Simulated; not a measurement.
**What do other settings change for amorphous SnO2 (72 atoms)?**

Density of this cell: 6.28 g/cm³. The cell holds 72 atoms: 24 Sn and 48 O. Cell: a = 9.851 Å, b = 9.851 Å, c = 9.851 Å, α = 90.0°, β = 90.0°, γ = 90.0°. 72 atoms (24 Sn, 48 O) placed at random at 6.03 g/cm³, melted at 5000 K for 10 ps at fixed volume with the Morse and Coulomb pair potential with partial charges (Pedone, Malavasi, Menziani, Cormack and Segre, J. Phys. Chem. B 110, 11780 (2006)). Quenched from 5000 K to 300 K at 50 K/ps and fixed volume, held 10 ps at zero pressure, then minimised at fixed cell.

Geometry: as built.

Reference run: Kohn-Sham DFT, PBE, PAW (set soft_2), plane waves, cutoff 420 eV, Γ point, fixed occupations.

```
r.m.s. force component                           : 0.5271 eV/Å
pressure                                         : 7.596 GPa
gap (highest filled to lowest empty level) : 0.2698 eV
SCF cycles                                       : 10
time                                             : 16 s on 4 threads of Arm Neoverse V2, shared host
```

In doubt: the hybrid run may have settled on a false gap or state (in some of the runs), so the values of those runs are not to be relied on.

Q: Estimate how much each variant changes the results, and its time and memory.
- functional HSE06
- functional r2SCAN (500 eV)
- functional LDA
- functional PBE0
- functional PBEsol
- functional B3LYP

Differences are against the plane-wave reference (Kohn-Sham DFT, PBE, PAW (set soft_2), plane waves), whose r.m.s. force component is 0.527 eV/Å. Times are for 4 threads of Arm Neoverse V2, shared host. The reference's time includes grids, which some other runs skip.

| run | Δ force, r.m.s. (meV/Å) | share of r.m.s. force (%) | Δ pressure (GPa) | Δ gap (eV) | cycles | time | host memory (GiB) |
| --- | --- | --- | --- | --- | --- | --- | --- |
| reference | - | - | - | - | 10 | 16 s | 1.3 |
| functional HSE06 | 171 | 32.5 | -8.33 | 1.50 | 24 | 4.3 min | 3.1 |
| functional r2SCAN (500 eV) | 105 | 19.8 | -6.94 | 0.471 | 10 | 32 s | 2.5 |
| functional LDA | 134 | 25.3 | -10.1 | -0.0853 | 12 | 14 s | 1.2 |
| functional PBE0 | 171 | 32.5 | -8.44 | 2.24 | 25 | 4.7 min | 3.1 |
| functional PBEsol | 65.8 | 12.5 | -5.40 | -0.0516 | 12 | 15 s | 1.3 |
| functional B3LYP | 113 | 21.5 | -3.21 | 1.77 | 26 | 4.6 min | 3.1 |

Among the changes of functional, dispersion, potentials or spin set against this reference that can be judged, functional LDA moves the forces most, by 134 meV/Å r.m.s. (25 %). Left aside, for changing more than the model or being in doubt: functional HSE06 (171 meV/Å), functional PBE0 (171 meV/Å) and functional B3LYP (113 meV/Å). The gap changes by +1.50 eV with HSE06. 

[Logs are printed without paths, hosts, clocks, repeated set-up lines and the standing remarks that a program may print on its own settings, such as how far it seeks lower states.]

[Hosts, paths, dates, database ids (printed as entryN), source tags and the programs' standing remarks are cut or masked in the printed files.]
